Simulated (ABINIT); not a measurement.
# InP (F-43m): a self-consistent loop beyond G0W0, cycle by cycle, part 2 of 3

How far does self-consistency move the gap of InP (F-43m)?

ABINIT 10.8.3; LDA and many-body steps on it, plane waves. Known limits of the many-body steps: not at the basis limit; mesh may overstate the screening; screening runs away on this mesh; no spin-orbit coupling; coarse k mesh.

So far. Step 4 (G0W0): The gap on the mesh goes from 0.46 eV to 1.31 eV, a correction of +0.85 eV. Step 5 (QSGW, cycle 1): Against G0W0 in ABINIT (4×4×4 mesh, 163 bands, screening to 225.9 eV, Godby-Needs plasmon pole), the gap moves by +0.212 eV.

### Step 6. Screening, 4×4×4 mesh, 163 bands, screening to 225.9 eV

This step: RPA screening on LDA, plane waves, norm-conserving pseudopotentials.

run.abi reads:

```
acell 3*1.0 Angstrom
rprim 
  -0.000000000000 2.934350000000 2.934350000000
  2.934350000000 -0.000000000000 2.934350000000
  2.934350000000 2.934350000000 -0.000000000000
ntypat 2
znucl 49 15
natom 2
typat 1 2
xred 
  0.000000000000 0.000000000000 0.000000000000
  0.250000000000 0.250000000000 0.250000000000
pp_dirpath "pseudos"
pseudos "In.upf, P.upf"
ecut 33
ngkpt 4 4 4
nshiftk 1
shiftk 0 0 0
kptopt 1
chksymbreak 0
istwfk *1
occopt 1
irdwfk 1
optdriver 3
nband 163
ecuteps 8.3
inclvkb 2
awtr 1
symchi 1
gwcalctyp 28
mbpt_sciss 1.011 eV
nqptdm 1
qptdm 
  0 0 0
indata_prefix "in"
outdata_prefix "out"
tmpdata_prefix "tmp"
```

The run is started by

```
OMP_NUM_THREADS=1 mpirun -n 4 abinit run.abi > log
```

Log:

```text
.Version 10.8.3 of ABINIT. v10.8.2 released Aug 2026.

 Symmetries : space group F-4 3 m (#216); Bravais cF (face-center cubic)
[... echo of the input left out ...]
== DATASET  1 ==================================================================
-   mpi_nproc: 4, omp_nthreads: 1 (-1 if OMP is not activated)

--- !DatasetInfo
iteration_state: {dtset: 1, }
dimensions: {natom: 2, nkpt: 8, mband: 163, nsppol: 1, nspinor: 1, nspden: 1, mpw: 3119, }
cutoff_energies: {ecut:  33.0, pawecutdg:  -1.0, }
electrons: {nelect:   2.60000000E+01, charge:   0.00000000E+00, occopt:   1.00000000E+00, tsmear:   1.00000000E-02, }

 SCREENING: Calculation of the susceptibility and dielectric matrices

 Based on a program developped by R.W. Godby, V. Olevano, G. Onida, and L. Reining.
 Incorporated in ABINIT by V. Olevano, G.-M. Rignanese, and M. Torrent.
.Using double precision arithmetic ; gwpc =  8

[... cell and pseudopotentials left out ...]
--------------------------------------------------------------------------------

 ==== K-mesh for the wavefunctions ====
 Number of points in the irreducible wedge :     8
[... list of points left out ...]
 Together with 24 symmetry operations and time-reversal symmetry
 yields    64 points in the full Brillouin Zone.

 ==== Q-mesh for the screening function ====
 Number of points in the irreducible wedge :     8
[... list of points left out ...]
 Together with 24 symmetry operations and time-reversal symmetry
 yields    64 points in the full Brillouin Zone.

 setmesh: FFT mesh size selected  =    32x   32x   32
          total number of points  =        32768

 vcoul_init : cutoff-mode = AUXILIARY_FUNCTION
 q-points for optical limit:   1
     1)      0.000010    0.000020    0.000030

 Dielectric matrix will be calculated only for some
 selected q points provided by the user through the input variables
 nqptdm and qptdm

- screening: taking advantage of time-reversal symmetry
- Maximum band index for partially occupied states nbvw = 13
- Remaining bands to be divided among processors   nbcw = 150
- Number of bands treated by each node ~37

 rdqps: reading QP wavefunctions of the previous step
        looking for file in_QPS
 file not found, 1st iteration initialized with KS eigenelements

 screening : performing a first self-consistency
 update of the energies in W by a scissor operator
 applying a scissor operator of [eV] :   1.011

 Number of electrons calculated from density =   26.0000; Expected =   26.0000
 average of density, n =  0.076245
 r_s =    1.4630
 omega_plasma =   26.6355 [eV]

 calculating chi0 at frequencies [eV] :
  1    0.000000E+00    0.000000E+00
  2    0.000000E+00    2.663552E+01

--------------------------------------------------------------------------------
  q-point number  1        q = ( 0.000000, 0.000000, 0.000000) [r.l.u.]
--------------------------------------------------------------------------------
[... chi0 elements left out ...]
 For q-point:  0.000010 0.000020 0.000030
  dielectric constant =  48.1226
  dielectric constant without local fields =  49.7673

  Average fulfillment of the sum rule on Im[epsilon] for q-point    1 :     75.44  [%]
[... wings left out ...]
== END DATASET(S) ==============================================================
================================================================================

 -outvars: echo values of variables after computation  --------
           etotal      0.0000000000E+00
            nband         163
             nkpt           8
          spgroup         216
 [... the other variables as echoed above ...]

 Calculation completed.
```

Wall time 9.1 s (4 MPI ranks of Arm Neoverse V2, shared host); peak memory 0.91 GiB.

This step gave:

```
ε∞ with local fields, on this mesh, along the program's q direction : 48.12
the same without local fields                                       : 49.77
plasma frequency                                                    : 26.64 eV
plane waves in the screening matrix                                 : 387
```

This screening uses the functional's bands under a rigid shift, the mean opening of the cycle before.

### Step 7. Screening, 4×4×4 mesh, 163 bands, screening to 225.9 eV

This step: RPA screening on LDA from quasiparticle energies and orbitals, plane waves, norm-conserving pseudopotentials.

Edit run.abi of step 6 so:

```diff
@@ -29,7 +29,13 @@
 symchi 1
+irdqps 1
 gwcalctyp 28
-mbpt_sciss 1.011 eV
-nqptdm 1
+nqptdm 7
 qptdm 
-  0 0 0
+  0.2500000000 0.0000000000 0.0000000000
+  0.5000000000 0.0000000000 0.0000000000
+  0.2500000000 0.2500000000 0.0000000000
+  0.5000000000 0.2500000000 0.0000000000
+  -0.2500000000 0.2500000000 0.0000000000
+  0.5000000000 0.5000000000 0.0000000000
+  -0.2500000000 0.5000000000 0.2500000000
 indata_prefix "in"
```

mrgscr.stdin reads:

```
2
merged
q0_SCR
out_SCR
1
```

The run is started by

```
OMP_NUM_THREADS=1 mpirun -n 4 abinit run.abi > log; mrgscr < mrgscr.stdin
```

Log:

```text
.Version 10.8.3 of ABINIT. v10.8.2 released Aug 2026.

 Symmetries : space group F-4 3 m (#216); Bravais cF (face-center cubic)
[... echo of the input left out ...]
== DATASET  1 ==================================================================
-   mpi_nproc: 4, omp_nthreads: 1 (-1 if OMP is not activated)

--- !DatasetInfo
iteration_state: {dtset: 1, }
dimensions: {natom: 2, nkpt: 8, mband: 163, nsppol: 1, nspinor: 1, nspden: 1, mpw: 3119, }
cutoff_energies: {ecut:  33.0, pawecutdg:  -1.0, }
[...]
q-point number  1        q = ( 0.250000, 0.000000, 0.000000) [r.l.u.]
--------------------------------------------------------------------------------
[... chi0 elements left out ...]
  Average fulfillment of the sum rule on Im[epsilon] for q-point    2 :     86.06  [%]

--------------------------------------------------------------------------------
  q-point number  2        q = ( 0.500000, 0.000000, 0.000000) [r.l.u.]
--------------------------------------------------------------------------------
[... chi0 elements left out ...]
  Average fulfillment of the sum rule on Im[epsilon] for q-point    3 :     80.88  [%]

 [... 5 further q-points ...]
```

It took 55 s on 4 MPI ranks; peak memory 1.2 GiB.

Numbers from this step:

| Quantity | Value |
| --- | --- |
| plasma frequency | 26.64 eV |
| plane waves in the screening matrix | 387 |

This screening reads the quasiparticle levels of the cycle before.

### Step 8. QSGW, cycle 2

The corrected levels of the last cycle go back in.

This step: QSGW on LDA, plane waves, norm-conserving pseudopotentials.

Edit run.abi of step 7 so:

```diff
@@ -23,12 +23,10 @@
 irdwfk 1
-optdriver 3
+optdriver 4
 nband 163
-ecuteps 8.3
-inclvkb 2
-awtr 1
-symchi 1
-irdqps 1
 gwcalctyp 28
-nqptdm 7
-qptdm 
+ecutsigx 33
+symsigma 0
+nkptgw 8
+kptgw 
+  0.0000000000 0.0000000000 0.0000000000
   0.2500000000 0.0000000000 0.0000000000
@@ -40,2 +38,16 @@
   -0.2500000000 0.5000000000 0.2500000000
+bdgw 
+  11 23
+  11 23
+  11 23
+  11 23
+  11 23
+  11 23
+  11 23
+  11 23
+ecuteps 8.3
+irdscr 1
+ppmodel 1
+irdqps 1
+rhoqpmix 0.3
 indata_prefix "in"
```

The run is started by

```
OMP_NUM_THREADS=1 mpirun -n 4 abinit run.abi > log
```

Log:

```text
.Version 10.8.3 of ABINIT. v10.8.2 released Aug 2026.

 Symmetries : space group F-4 3 m (#216); Bravais cF (face-center cubic)
[... echo of the input left out ...]
== DATASET  1 ==================================================================
-   mpi_nproc: 4, omp_nthreads: 1 (-1 if OMP is not activated)

--- !DatasetInfo
iteration_state: {dtset: 1, }
dimensions: {natom: 2, nkpt: 8, mband: 163, nsppol: 1, nspinor: 1, nspden: 1, mpw: 3119, }
cutoff_energies: {ecut:  33.0, pawecutdg:  -1.0, }
[...]
.  kptgw no:  3; Maximum DeltaE = (  -0.075   0.001) for band index: 11
[...]
.  kptgw no:  7; Maximum DeltaE = (  -0.003  -0.000) for band index: 13
.  kptgw no:  8; Maximum DeltaE = (  -0.006  -0.000) for band index: 13

== END DATASET(S) ==============================================================
================================================================================

 -outvars: echo values of variables after computation  --------
           etotal      0.0000000000E+00
            nband         163
             nkpt           8
          spgroup         216
 [... the other variables as echoed above ...]

 Calculation completed.
```

Wall time 9.5 min (4 MPI ranks); peak memory 1.6 GiB; 38 min of CPU time.

Numbers from this step:

| Property | Result |
| --- | --- |
| quasiparticle gap on the mesh | 1.669 eV |
| gap of the density functional on the mesh | 0.4573 eV |
| k of the valence top | 0, 0, 0 |
| k of the conduction bottom | 0, 0, 0 |
| least direct quasiparticle gap on the computed points | 1.669 eV |

Against the cycle before, the gap moves by +0.148 eV.

### Step 9. Screening, 4×4×4 mesh, 163 bands, screening to 225.9 eV

This step: RPA screening on LDA, plane waves, norm-conserving pseudopotentials.

run.abi reads:

```
acell 3*1.0 Angstrom
rprim 
  -0.000000000000 2.934350000000 2.934350000000
  2.934350000000 -0.000000000000 2.934350000000
  2.934350000000 2.934350000000 -0.000000000000
ntypat 2
znucl 49 15
natom 2
typat 1 2
xred 
  0.000000000000 0.000000000000 0.000000000000
  0.250000000000 0.250000000000 0.250000000000
pp_dirpath "pseudos"
pseudos "In.upf, P.upf"
ecut 33
ngkpt 4 4 4
nshiftk 1
shiftk 0 0 0
kptopt 1
chksymbreak 0
istwfk *1
occopt 1
irdwfk 1
optdriver 3
nband 163
ecuteps 8.3
inclvkb 2
awtr 1
symchi 1
gwcalctyp 28
mbpt_sciss 1.140 eV
nqptdm 1
qptdm 
  0 0 0
indata_prefix "in"
outdata_prefix "out"
tmpdata_prefix "tmp"
```

Log:

```text
.Version 10.8.3 of ABINIT. v10.8.2 released Aug 2026.

 Symmetries : space group F-4 3 m (#216); Bravais cF (face-center cubic)
[... echo of the input left out ...]
== DATASET  1 ==================================================================
-   mpi_nproc: 4, omp_nthreads: 1 (-1 if OMP is not activated)

--- !DatasetInfo
iteration_state: {dtset: 1, }
dimensions: {natom: 2, nkpt: 8, mband: 163, nsppol: 1, nspinor: 1, nspden: 1, mpw: 3119, }
cutoff_energies: {ecut:  33.0, pawecutdg:  -1.0, }
[...]
[... chi0 elements left out ...]
 For q-point:  0.000010 0.000020 0.000030
  dielectric constant =  44.9864
  dielectric constant without local fields =  46.4874

  Average fulfillment of the sum rule on Im[epsilon] for q-point    1 :     75.66  [%]
[... wings left out ...]
== END DATASET(S) ==============================================================
================================================================================

 -outvars: echo values of variables after computation  --------
           etotal      0.0000000000E+00
            nband         163
             nkpt           8
          spgroup         216
 [... the other variables as echoed above ...]

 Calculation completed.
```

It took 9 s on 4 MPI ranks; peak memory 0.92 GiB.

This step gave:

```yaml
eps_infinity_with_local_fields_on_this_mesh_along_the_program_s_q_direction: 44.99
the_same_without_local_fields: 46.49
plasma_frequency: 26.64 eV
plane_waves_in_the_screening_matrix: 387
```

This screening uses the functional's bands under a rigid shift, the mean opening of the cycle before.

### Step 10. Screening, 4×4×4 mesh, 163 bands, screening to 225.9 eV

This step: RPA screening on LDA from quasiparticle energies and orbitals, plane waves, norm-conserving pseudopotentials.

Edit run.abi of step 9 so:

```diff
@@ -29,7 +29,13 @@
 symchi 1
+irdqps 1
 gwcalctyp 28
-mbpt_sciss 1.140 eV
-nqptdm 1
+nqptdm 7
 qptdm 
-  0 0 0
+  0.2500000000 0.0000000000 0.0000000000
+  0.5000000000 0.0000000000 0.0000000000
+  0.2500000000 0.2500000000 0.0000000000
+  0.5000000000 0.2500000000 0.0000000000
+  -0.2500000000 0.2500000000 0.0000000000
+  0.5000000000 0.5000000000 0.0000000000
+  -0.2500000000 0.5000000000 0.2500000000
 indata_prefix "in"
```

mrgscr.stdin is that of step 7.

The run is started by

```
OMP_NUM_THREADS=1 mpirun -n 4 abinit run.abi > log; mrgscr < mrgscr.stdin
```

Log:

```text
.Version 10.8.3 of ABINIT. v10.8.2 released Aug 2026.

 Symmetries : space group F-4 3 m (#216); Bravais cF (face-center cubic)
[... echo of the input left out ...]
== DATASET  1 ==================================================================
-   mpi_nproc: 4, omp_nthreads: 1 (-1 if OMP is not activated)

--- !DatasetInfo
iteration_state: {dtset: 1, }
dimensions: {natom: 2, nkpt: 8, mband: 163, nsppol: 1, nspinor: 1, nspden: 1, mpw: 3119, }
cutoff_energies: {ecut:  33.0, pawecutdg:  -1.0, }
[...]
q-point number  1        q = ( 0.250000, 0.000000, 0.000000) [r.l.u.]
--------------------------------------------------------------------------------
[... chi0 elements left out ...]
  Average fulfillment of the sum rule on Im[epsilon] for q-point    2 :     86.45  [%]

--------------------------------------------------------------------------------
  q-point number  2        q = ( 0.500000, 0.000000, 0.000000) [r.l.u.]
--------------------------------------------------------------------------------
[... chi0 elements left out ...]
  Average fulfillment of the sum rule on Im[epsilon] for q-point    3 :     81.15  [%]

 [... 5 further q-points ...]
```

The job ended after 54 s (4 MPI ranks; peak memory 1.2 GiB; 3.6 min of CPU time).

This step gave:

| Item | Value |
| --- | --- |
| plasma frequency | 26.64 eV |
| plane waves in the screening matrix | 387 |

This screening reads the quasiparticle levels of the cycle before.

### Step 11. QSGW, cycle 3

This step: QSGW on LDA, plane waves, norm-conserving pseudopotentials.

Edit run.abi of step 10 so:

```diff
@@ -23,12 +23,10 @@
 irdwfk 1
-optdriver 3
+optdriver 4
 nband 163
-ecuteps 8.3
-inclvkb 2
-awtr 1
-symchi 1
-irdqps 1
 gwcalctyp 28
-nqptdm 7
-qptdm 
+ecutsigx 33
+symsigma 0
+nkptgw 8
+kptgw 
+  0.0000000000 0.0000000000 0.0000000000
   0.2500000000 0.0000000000 0.0000000000
@@ -40,2 +38,16 @@
   -0.2500000000 0.5000000000 0.2500000000
+bdgw 
+  11 23
+  11 23
+  11 23
+  11 23
+  11 23
+  11 23
+  11 23
+  11 23
+ecuteps 8.3
+irdscr 1
+ppmodel 1
+irdqps 1
+rhoqpmix 0.3
 indata_prefix "in"
```

The run is started by

```
OMP_NUM_THREADS=1 mpirun -n 4 abinit run.abi > log
```

Log:

```text
.Version 10.8.3 of ABINIT. v10.8.2 released Aug 2026.

 Symmetries : space group F-4 3 m (#216); Bravais cF (face-center cubic)
[... echo of the input left out ...]
== DATASET  1 ==================================================================
-   mpi_nproc: 4, omp_nthreads: 1 (-1 if OMP is not activated)

--- !DatasetInfo
iteration_state: {dtset: 1, }
dimensions: {natom: 2, nkpt: 8, mband: 163, nsppol: 1, nspinor: 1, nspden: 1, mpw: 3119, }
cutoff_energies: {ecut:  33.0, pawecutdg:  -1.0, }
[...]
.  kptgw no:  3; Maximum DeltaE = (   0.011  -0.000) for band index:  3
[...]
.  kptgw no:  7; Maximum DeltaE = (  -0.013   0.000) for band index:  9
.  kptgw no:  8; Maximum DeltaE = (  -0.023  -0.000) for band index:  9

== END DATASET(S) ==============================================================
================================================================================

 -outvars: echo values of variables after computation  --------
           etotal      0.0000000000E+00
            nband         163
             nkpt           8
          spgroup         216
 [... the other variables as echoed above ...]

 Calculation completed.
```

Run time: 9.4 min. Hardware: 4 MPI ranks; peak memory 1.6 GiB.

Numbers from this step:

```
quasiparticle gap on the mesh                         : 1.621 eV
gap of the density functional on the mesh             : 0.4573 eV
k of the valence top                                  : 0, 0, 0
k of the conduction bottom                            : 0, 0, 0
least direct quasiparticle gap on the computed points : 1.621 eV
```

Against the cycle before, the gap moves by −0.048 eV.

### Step 12. Screening, 4×4×4 mesh, 163 bands, screening to 225.9 eV

This step: RPA screening on LDA, plane waves, norm-conserving pseudopotentials.

run.abi reads:

```
acell 3*1.0 Angstrom
rprim 
  -0.000000000000 2.934350000000 2.934350000000
  2.934350000000 -0.000000000000 2.934350000000
  2.934350000000 2.934350000000 -0.000000000000
ntypat 2
znucl 49 15
natom 2
typat 1 2
xred 
  0.000000000000 0.000000000000 0.000000000000
  0.250000000000 0.250000000000 0.250000000000
pp_dirpath "pseudos"
pseudos "In.upf, P.upf"
ecut 33
ngkpt 4 4 4
nshiftk 1
shiftk 0 0 0
kptopt 1
chksymbreak 0
istwfk *1
occopt 1
irdwfk 1
optdriver 3
nband 163
ecuteps 8.3
inclvkb 2
awtr 1
symchi 1
gwcalctyp 28
mbpt_sciss 1.100 eV
nqptdm 1
qptdm 
  0 0 0
indata_prefix "in"
outdata_prefix "out"
tmpdata_prefix "tmp"
```

Log:

```text
.Version 10.8.3 of ABINIT. v10.8.2 released Aug 2026.

 Symmetries : space group F-4 3 m (#216); Bravais cF (face-center cubic)
[... echo of the input left out ...]
== DATASET  1 ==================================================================
-   mpi_nproc: 4, omp_nthreads: 1 (-1 if OMP is not activated)

--- !DatasetInfo
iteration_state: {dtset: 1, }
dimensions: {natom: 2, nkpt: 8, mband: 163, nsppol: 1, nspinor: 1, nspden: 1, mpw: 3119, }
cutoff_energies: {ecut:  33.0, pawecutdg:  -1.0, }
[...]
[... chi0 elements left out ...]
 For q-point:  0.000010 0.000020 0.000030
  dielectric constant =  45.9079
  dielectric constant without local fields =  47.4505

  Average fulfillment of the sum rule on Im[epsilon] for q-point    1 :     75.59  [%]
[... wings left out ...]
== END DATASET(S) ==============================================================
================================================================================

 -outvars: echo values of variables after computation  --------
           etotal      0.0000000000E+00
            nband         163
             nkpt           8
          spgroup         216
 [... the other variables as echoed above ...]

 Calculation completed.
```

The job ended after 9.3 s (4 MPI ranks; peak memory 1.2 GiB; 37 s of CPU time).

This step gave:

```
ε∞ with local fields, on this mesh, along the program's q direction : 45.91
the same without local fields                                       : 47.45
plasma frequency                                                    : 26.64 eV
plane waves in the screening matrix                                 : 387
```

This screening uses the functional's bands under a rigid shift, the mean opening of the cycle before.

### Step 13. Screening, 4×4×4 mesh, 163 bands, screening to 225.9 eV

This step: RPA screening on LDA from quasiparticle energies and orbitals, plane waves, norm-conserving pseudopotentials.

Edit run.abi of step 12 so:

```diff
@@ -29,7 +29,13 @@
 symchi 1
+irdqps 1
 gwcalctyp 28
-mbpt_sciss 1.100 eV
-nqptdm 1
+nqptdm 7
 qptdm 
-  0 0 0
+  0.2500000000 0.0000000000 0.0000000000
+  0.5000000000 0.0000000000 0.0000000000
+  0.2500000000 0.2500000000 0.0000000000
+  0.5000000000 0.2500000000 0.0000000000
+  -0.2500000000 0.2500000000 0.0000000000
+  0.5000000000 0.5000000000 0.0000000000
+  -0.2500000000 0.5000000000 0.2500000000
 indata_prefix "in"
```

mrgscr.stdin is that of step 10.

The run is started by

```
OMP_NUM_THREADS=1 mpirun -n 4 abinit run.abi > log; mrgscr < mrgscr.stdin
```

Log:

```text
.Version 10.8.3 of ABINIT. v10.8.2 released Aug 2026.

 Symmetries : space group F-4 3 m (#216); Bravais cF (face-center cubic)
[... echo of the input left out ...]
== DATASET  1 ==================================================================
-   mpi_nproc: 4, omp_nthreads: 1 (-1 if OMP is not activated)

--- !DatasetInfo
iteration_state: {dtset: 1, }
dimensions: {natom: 2, nkpt: 8, mband: 163, nsppol: 1, nspinor: 1, nspden: 1, mpw: 3119, }
cutoff_energies: {ecut:  33.0, pawecutdg:  -1.0, }
[...]
q-point number  1        q = ( 0.250000, 0.000000, 0.000000) [r.l.u.]
--------------------------------------------------------------------------------
[... chi0 elements left out ...]
  Average fulfillment of the sum rule on Im[epsilon] for q-point    2 :     86.51  [%]

--------------------------------------------------------------------------------
  q-point number  2        q = ( 0.500000, 0.000000, 0.000000) [r.l.u.]
--------------------------------------------------------------------------------
[... chi0 elements left out ...]
  Average fulfillment of the sum rule on Im[epsilon] for q-point    3 :     81.18  [%]

 [... 5 further q-points ...]
```

It took 55 s on 4 MPI ranks; peak memory 1.2 GiB.

Numbers from this step:

```yaml
plasma_frequency: 26.64 eV
plane_waves_in_the_screening_matrix: 387
```

This screening reads the quasiparticle levels of the cycle before.

(Part 2 of 3 ends here.)

[Paths, hosts, dates, memory and timing lines, banners, echoed tables and standing remarks are left out of the program output.]

[Logs are printed without paths, hosts, clocks, repeated set-up lines and the standing remarks that a program may print on its own settings, such as how far it seeks lower states.]

[Runs of the session that timed out or met a known fault of the program may be left out.]

[Hosts, paths, dates, database ids (printed as entryN), source tags and the programs' standing remarks are cut or masked in the printed files.]

[G0W0 gaps are taken among the corrected bands and points alone; a level outside them can change the order at an edge.]

[Where the unnamed code stands beside ABINIT at settings called matched, ABINIT's density can come from a denser mesh and the files from another edition; pairs whose starting gaps differed by over 0.03 eV were left out, so agreement reads better than it is.]
